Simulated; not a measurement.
# Charge state −1 of K_Mg in MgO (Fm-3m), part 2 of 2

Aim: the structure, spin and electronic states of K_Mg in MgO (Fm-3m) with charge −1. The model is a cell of 54 host atoms with 1 Mg taken out and 1 K put in.

Plane-wave PAW DFT, r2SCAN; relaxation and single points of a defect supercell at fixed charge in a uniform background.

So far: The structure; Geometry, r2SCAN.

**3. Single point on the relaxed structure**

Level of this step: plane-wave PAW DFT, r2SCAN; single point of a charged defect supercell on the structure relaxed with r2SCAN; PAW set soft_1.

The relaxed structure is kept and the sampling changed to a 2×2×2 shifted mesh. This run also reports how far each state near the gap is spread.

The sampling is now a 2×2×2 shifted mesh.

Input file qm1.point/input.yaml:

```yaml
crystal:
  checkpoint: "../qm1.relax.run"
  host: checkpoint
total_charge: -1
basis:
  ecutwfc: 500
  xc_grid: 2
hamiltonian:
  xc: r2scan
  pseudopotentials: { kind: paw, paw: { folder: soft_1 } }
kpoints:
  mp_grid: { grid: [2, 2, 2], shift: [0.5, 0.5, 0.5] }
scf:
  occupations: { method: fermi_dirac, width: 0.01 }
  max_iter: 80
output:
  forces: true
  eigenvalues: true
  charged_corrections:
    epsilon: 3.24
    static_epsilon: 10.37
    defect_position: [0.666667, 0.666667, 0.333333]
  eigenstates: { localisation: true }
  populations: true
  band_densities: [{ bands: [v1, v1] }, { bands: [c1, c1] }]
  write_density: true
  write_potential: true
  volumetric_format: npy
checkpoint:
  read: "../qm1.relax.run"
  write: "../qm1.point.run"
  compress: false
  write_wavefunctions: false
  write_every: 100000
```

The run is started by

```sh
> dft run input.yaml --threads 4 --pin off --max-ram 7536MiB --backend cpu --events-out ev --progress --plain --runs-dir out
```

Numbers of over 12 decimals in the logs are rounded to 6 here.

Output:

```text
[...]
crystal.checkpoint: the structure is that of <dir>, a `relax` run, at its step 5: its result, under r2scan at a charge of -1 e; 54 atoms read, 0 with a starting moment; crystal.structure_sha256 for this input is
[...]
Crystal: 54 atoms, lattice volume = 502.776 Å³
Basis set: ecut = 500 eV, 12675 PW (Γ), exchange–correlation on 144×144×144 points (8 copies of the dense FFT grid, shifted against one another)
Bands: 270, of which v1, the nominal top of the filled ones, is band 216 counted from 1 (215 counted from 0)
Symmetry: 1 space group operations
[...]
k-points: 4 of 8 (time reversal used)
[...]
SCF iter   6: F=-67054.887142 eV  HF=-67054.887142 eV  |F-HF|=4.93e-8  |Δ(HF+E_count)|=   9.97e-8  Δρ=5.05e-6  dr2=8.08e-8  dr2_τ=1.56e-8  ethr=2.31e-11  ⟨swp⟩=9.8  Hψ=7313  notcnv=0
SCF 1 converged in 6 iterations: F = -67054.887142 eV  dr2 = 8.08e-8
[...]
SCF converged after 6 iterations
Free energy (F): -67054.887142 eV
[...]
Internal energy: -67054.887142 eV  (E = F + TS)
E sigma→0 (E₀):  -67054.887142 eV
Fermi energy:    11.033276 eV
[...]
--- Forces (eV/Å), atoms counted from 1 ---
  atom   1  Mg     0.00037153    -0.00124981     0.00676753
  atom   2  O     -0.00331901    -0.00499337     0.00154631
  [... 12 atoms left out ...]
  atom  15  Mg     0.00250382    -0.00152290    -0.00338903
  [... 12 atoms left out ...]
  atom  28  O     -0.00406603    -0.00153462    -0.00067760
  [... 3 atoms left out ...]
  atom  32  O      0.00104433    -0.00176868    -0.00126577
  [... 1 atom left out ...]
  atom  34  O     -0.00091422     0.00239329     0.00074371
  [... 4 atoms left out ...]
  atom  39  Mg    -0.00206615     0.00274947    -0.00493951
  [... 4 atoms left out ...]
  atom  44  O     -0.00294075    -0.00307080     0.00013537
  [... 1 atom left out ...]
  atom  46  O     -0.00559488     0.00046292    -0.00021735
  [... 3 atoms left out ...]
  atom  50  O      0.00039636     0.00109181     0.00024866
  atom  51  K     -0.00117338    -0.00126847    -0.00215672
  [... 1 atom left out ...]
  atom  53  Mg    -0.00218038    -0.00349604     0.00336897
  [... 1 atom left out ...]
  max |Σ_I F_I| component: 4.86e-2 eV/Å
--- Charged-cell corrections in eV (Makov–Payne, q = -1.000 e, ε = 3.240 of the electrons, 10.370 with the ions) ---
[...]
E_corr1          = +0.807157  (monopole, q²α_M/2εL)
  F Makov-Payne    = n/a  (the rows are of the electrons' constant alone; dft place-levels tells what screens the charge)
[...]
--- Band table (eV) ---
[...]
[... further k-points left out ...]
--- Löwdin populations: 54 sites ---
  site symbol       q [e]
     0     Mg      8.4359
     1      O      7.4322
  [... 12 atoms left out ...]
    14     Mg      8.4339
  [... 12 atoms left out ...]
    27      O      7.4322
  [... 3 atoms left out ...]
    31      O      7.4322
  [... 1 atom left out ...]
    33      O      7.4322
  [... 4 atoms left out ...]
    38     Mg      8.4339
  [... 4 atoms left out ...]
    43      O      7.4322
  [... 1 atom left out ...]
    45      O      7.4322
  [... 3 atoms left out ...]
    49      O      7.4322
    50      K      8.2246
  [... 1 atom left out ...]
    52     Mg      8.4339
  [... 1 atom left out ...]
  spilling = 0.008806 (of n_electrons = 432.000000)
--- Band densities, each state counted as filled ---
  window                                       electrons  max residual (eV)  cut levels
  bands: [v1, v1]                               2.000000             2.8e-9           1
  bands: [c1, c1]                               2.000000             7.2e-5           0
```

Elapsed: 65 s, on 4 threads of Arm Neoverse V1, shared host; peak memory 3.4 GiB.

The column dr2 measures how far the density is from self-consistency, as an energy; F and HF (Harris–Foulkes) agree once it is small.

Under r2SCAN at a 2×2×2 shifted mesh the largest force component on this structure is 0.01 eV/Å.

States next to the filling edge at the first k-point, on the run's own zero (eigenstates.tsv). The participation number counts the atoms that a state is spread over, of 54; bands count from 0.

```
spin  band  energy (eV)  occupation  participation  largest share on  share
both   210        7.560        2.00           21.3               O46   0.08
both   211        7.658        2.00           23.4               O50   0.08
both   212        7.658        2.00           23.4               O34   0.09
both   213        7.745        2.00           12.4               O46   0.11
both   214        8.020        2.00           12.1               O32   0.17
both   215        8.020        2.00           12.1               O28   0.15
both   216       14.039        0.00           53.0                O6   0.02
both   217       15.951        0.00           52.1                O8   0.02
both   218       16.497        0.00           47.8               O26   0.03
both   219       16.706        0.00           46.7               O22   0.04
both   220       16.706        0.00           46.7               O36   0.03
```

Under r2SCAN at the first k-point of a 2×2×2 shifted mesh, the highest filled state is spread over 12 of 54 atoms, and the lowest empty one, 6.02 eV above it, is spread over 53 of 54 atoms.

Löwdin populations of the atoms near the centre, and their excess over far atoms of the same element, which can also hold differences between inequivalent host sites (the log counts sites from 0):

```
atom  distance from the centre (Å)  electrons  excess
 K51                          0.01      8.225       -
 O34                          2.29      7.432   0.000
 O50                          2.30      7.432   0.000
 O46                          2.30      7.432   0.000
 O32                          2.31      7.432   0.000
 O28                          2.31      7.432   0.000
 O44                          2.31      7.432   0.000
Mg53                          2.97      8.434  -0.004
```

Smooth density of the highest filled band in the ac plane at fractional y = 0.667, through the centre, with atoms of Mg and K within 0.45 Å of it.

Values in units of 1e-2 Å⁻³, 13 rows by 16 columns, each cell a mean:
```
0.0 0.0 0.0 0.0 0.0 0.0 0.0 0.0 0.0 0.0 0.0 0.0 0.0 0.0 0.0 0.0
0.0 0.0 0.0 0.0 0.0 0.0 0.0 0.0 0.0 0.0 0.0 0.0 0.0 0.0 0.0 0.0
0.0 0.0 0.0 0.0 0.0 0.0 0.0 0.0 0.0 0.0 0.0 0.0 0.0 0.0 0.0 0.0
0.0 0.0 0.0 0.0 0.0 0.0 0.0 0.0 0.0 0.0 0.0 0.0 0.0 0.0 0.0 0.0
0.0 0.0 0.0 0.0 0.0 0.0 0.0 0.0 0.1 0.0 0.0 0.0 0.0 0.0 0.0 0.0
0.0 0.0 0.0 0.0 0.0 0.0 0.1 0.1 0.2 0.2 0.1 0.1 0.0 0.0 0.0 0.0
0.0 0.0 0.0 0.0 0.0 0.0 0.1 0.2 0.1 0.2 0.1 0.1 0.2 0.1 0.0 0.0
0.0 0.0 0.0 0.0 0.0 0.0 0.1 0.2 0.2 2.3 2.5 0.2 0.2 0.2 0.0 0.0
0.0 0.0 0.0 0.0 0.0 0.0 0.0 0.1 0.1 1.3 2.8 2.4 0.5 0.1 0.1 0.0
0.0 0.0 0.0 0.0 0.0 0.0 0.0 0.1 0.2 0.1 0.6 3.6 1.4 0.1 0.2 0.1
0.0 0.0 0.0 0.0 0.0 0.0 0.0 0.0 0.1 0.2 0.1 0.2 0.2 0.1 0.2 0.1
0.0 0.0 0.0 0.0 0.0 0.0 0.0 0.0 0.0 0.1 0.1 0.1 0.2 0.2 0.1 0.1
0.0 0.0 0.0 0.0 0.0 0.0 0.0 0.0 0.0 0.0 0.0 0.0 0.1 0.1 0.0 0.0
```
Columns run along a (8.9 Å), rows up along c (8.9 Å). Atoms in or near the plane, at fractional coordinates: Mg at (0.00, 0.00), Mg at (0.00, 0.33), Mg at (0.00, 0.67), Mg at (0.33, 0.00), Mg at (0.33, 0.33), Mg at (0.33, 0.67), Mg at (0.67, 0.00), K at (0.67, 0.33), Mg at (0.67, 0.67).

Smooth density of the lowest empty band in the ac plane at fractional y = 0.667, through the centre, with atoms of Mg and K within 0.45 Å of it.

Ten steps, logarithmic in the rise over the least value, from '0' (0.28 × 1e-3 Å⁻³) to '9' (5.75 × 1e-3 Å⁻³), each cell a mean:
```
9889999898899998887899988
8899999988899999888898888
9999999999999999999998889
9999999999999999999999989
9999999999889999999999999
9999999889888998999999988
8999998888988987889999988
9899998898899987998999989
9889998888899998887899988
8889988888899999888898888
9999988899999888999998889
9999998899998777889999889
9999999999987644578999999
9999998889987405436899988
8899998788987448863689987
9899998898898628986278989
8889999888899745898358988
8789999987899874477247898
9899999998999987531157899
9999999999899998876678899
9888999999889999988789999
9988999889888998899889998
8898998888988987889999988
9889998898899987998999989
```
Columns run along a (8.9 Å), rows up along c (8.9 Å). Atoms in or near the plane, at fractional coordinates: Mg at (0.00, 0.00), Mg at (0.00, 0.33), Mg at (0.00, 0.67), Mg at (0.33, 0.00), Mg at (0.33, 0.33), Mg at (0.33, 0.67), Mg at (0.67, 0.00), K at (0.67, 0.33), Mg at (0.67, 0.67).

Valence density in the ac plane at fractional y = 0.667, through the centre, with atoms of Mg and K within 0.45 Å of it. It is the smooth field of the valence electrons, not physical close to the nuclei.

Values in e/Å³, 13 rows by 16 columns, each cell a mean:
```
10  2  0  0  1  9  4  0  0  0  6  8  0  0  0  2
 0  0  0  0  0  0  0  0  0  0  0  0  0  0  0  0
 0  0  0  0  0  0  0  0  0  0  0  0  0  0  0  0
 5  0  0  0  4  8  1  0  0  1  9  2  0  0  0  7
16  2  0  0  2 17  5  0  0  1 13 11  0  0  0  7
 1  0  0  0  0  1  1  0  0  0  0  1  0  0  0  0
 0  0  0  0  0  0  0  0  0  0  0  0  0  0  0  0
 1  0  0  0  2  2  0  0  0  1  2  1  0  0  0  3
17  1  0  0  4 20  4  0  0  2  4  3  1  0  0 10
 4  1  0  0  0  3  2  0  0  0  2  2  1  0  0  1
 0  0  0  0  0  0  0  0  0  0  0  0  0  0  0  0
 0  0  0  0  1  0  0  0  0  0  1  0  0  0  0  1
12  1  0  0  5 16  2  0  0  2 15  6  0  0  0 11
```
Columns run along a (8.9 Å), rows up along c (8.9 Å). Atoms in or near the plane, at fractional coordinates: Mg at (0.00, 0.00), Mg at (0.00, 0.33), Mg at (0.00, 0.67), Mg at (0.33, 0.00), Mg at (0.33, 0.33), Mg at (0.33, 0.67), Mg at (0.67, 0.00), K at (0.67, 0.33), Mg at (0.67, 0.67).

From the caveats of place-levels on the r2SCAN run of this state at a 2×2×2 shifted mesh, each cut to its opening words:

- charge −1: it parts from the run at its places by a charge that spreads by about 2.1 Å along one vector (1.3 Å or more is wide), by its potential at epsilon 3.24, taken [...]
- charge −1: its alignment with the host at atomic sites is doubtful: the cell is too small to show whether the defect's potential has decayed: take a larger one

**4. Results**

| Item | Value |
| --- | --- |
| charge | −1 |
| total moment | none, the run has no spin polarisation |
| energy gained in the first finished relaxation of this state as set up | 3.82 eV, from the randomly displaced start |
| largest displacement from the ideal sites | 0.20 Å |
| neighbours of K51 | O 2.30, O 2.30, O 2.30, O 2.30, O 2.30, O 2.30 Å |
| move of K51 off its site | 0.00 Å |
| highest filled state at the first k-point | spread over 12 of 54 atoms |
| lowest empty state at the first k-point | 6.02 eV above it, spread over 53 of 54 atoms |

What this shows: At charge −1 the cell relaxes by 3.82 eV from its start (a figure that depends in part on that start) in its first finished relaxation; after the last one (r2SCAN) atoms stand up to 0.20 Å from the ideal sites; at the first k-point the highest filled state is spread over 12 of 54 atoms and the lowest empty one lies 6.02 eV above it. place-levels (r2SCAN) holds charge −1 at 0 μB, and puts (0/−1) at 0.39 eV above the valence top, with a gap of 5.68 eV. The energy fell by 3.816 eV from the randomly displaced start; against the sites as typed, O46 ends farthest off, by 0.20 Å, once the mean shift is taken out. Against a neutral run at the same places, place-levels reads the difference in charge as wide (2.08 Å where it is widest against the cell, wide from 1.26 Å); the carrier so read can be that of either run. Keep in mind: the images are only 8.9 Å apart; r2SCAN makes the gap too small and tends to spread out bound carriers.

[Logs are printed without paths, hosts, clocks, repeated set-up lines and the standing remarks that a program may print on its own settings, such as how far it seeks lower states.]

[Hosts, paths, dates, database ids (printed as entryN), source tags and the programs' standing remarks are cut or masked in the printed files.]

[A defect's name tells the site on which it was built; relaxed atoms can leave that site.]

[For some hosts the program warned that the k-mesh of the response run may be too coarse for force constants and the static dielectric constant; such warnings are not shown here.]
